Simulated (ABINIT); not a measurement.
PtS2 (P-3m1), treated twice.

```
Pt S
1.0
     3.54874    0.00000    0.00000
    -1.77437    3.07330    0.00000
     0.00000    0.00000    5.59707
Pt S
1 2
Direct
  0.00000 0.00000 0.00000
  0.66667 0.33333 0.77966
  0.33333 0.66667 0.22034
```

The cell and positions are those that the Materials Project relaxed with its own functionals (PBE, PBE+U or r2SCAN), kept fixed. Spin-orbit coupling is left out unless a run names it.

The first (ABINIT, G0W0 on LDA, norm-conserving files, 3×3×2 mesh, 89 bands, screening to 130.6 eV, Godby-Needs plasmon pole) moved the gap on the mesh from 1.45 eV to 2.54 eV.

Q: What gap does the second give (ABINIT, evGW on LDA, norm-conserving files, 3×3×2 mesh, 89 bands, screening to 130.6 eV, Godby-Needs plasmon pole, carried to self-consistency)?

2.77 eV, that is +0.23 eV from the first. Updating W too weakens the screening and widens the gap further.

A denser mesh or path gives a starting gap of 1.17 eV: the GW mesh misses a band edge, so its gaps are not the fundamental one.

The 3×3×2 mesh is coarse for this cell, which bears on the long-range parts of exchange and screening.

Wall times in the study that this comes from, which may hold more runs than are used here (ABINIT, LDA, PtS2, 3 atoms, cutoff 34 Ha), all on 4 MPI ranks of Arm Neoverse V1, shared host:

| run | k-mesh | bands | screening cutoff | frequencies | runs | wall time |
| --- | --- | --- | --- | --- | --- | --- |
| SCF | 6×6×4 | – | – | – | 1 | 23 s |
| states at fixed density | 3×3×2 | 97 | – | – | 1 | 29 s |
| screening | 3×3×2 | 89 | 4.8 Ha | plasmon pole | 1 | 14 s |
| G0W0 self-energy | 3×3×2 | 89 | 4.8 Ha | plasmon pole | 1 | 5.8 s |
| screening, one cycle | 3×3×2 | 89 | 4.8 Ha | plasmon pole | 4 | 7.2 to 9.7 s each |
| evGW self-energy, one cycle | 3×3×2 | 89 | 4.8 Ha | plasmon pole | 2 | 43 s each |

Each time is that of one step. Some steps read the files of earlier runs, which need not all be listed here.

[Paths, hosts, dates, memory and timing lines, banners, echoed tables and standing remarks are left out of the program output.]

[Logs are printed without paths, hosts, clocks, repeated set-up lines and the standing remarks that a program may print on its own settings, such as how far it seeks lower states.]

[Runs of the session that timed out or met a known fault of the program may be left out.]

[Hosts, paths, dates, database ids (printed as entryN), source tags and the programs' standing remarks are cut or masked in the printed files.]

[G0W0 gaps are taken among the corrected bands and points alone; a level outside them can change the order at an edge.]

[Where the unnamed code stands beside ABINIT at settings called matched, ABINIT's density can come from a denser mesh and the files from another edition; pairs whose starting gaps differed by over 0.03 eV were left out, so agreement reads better than it is.]
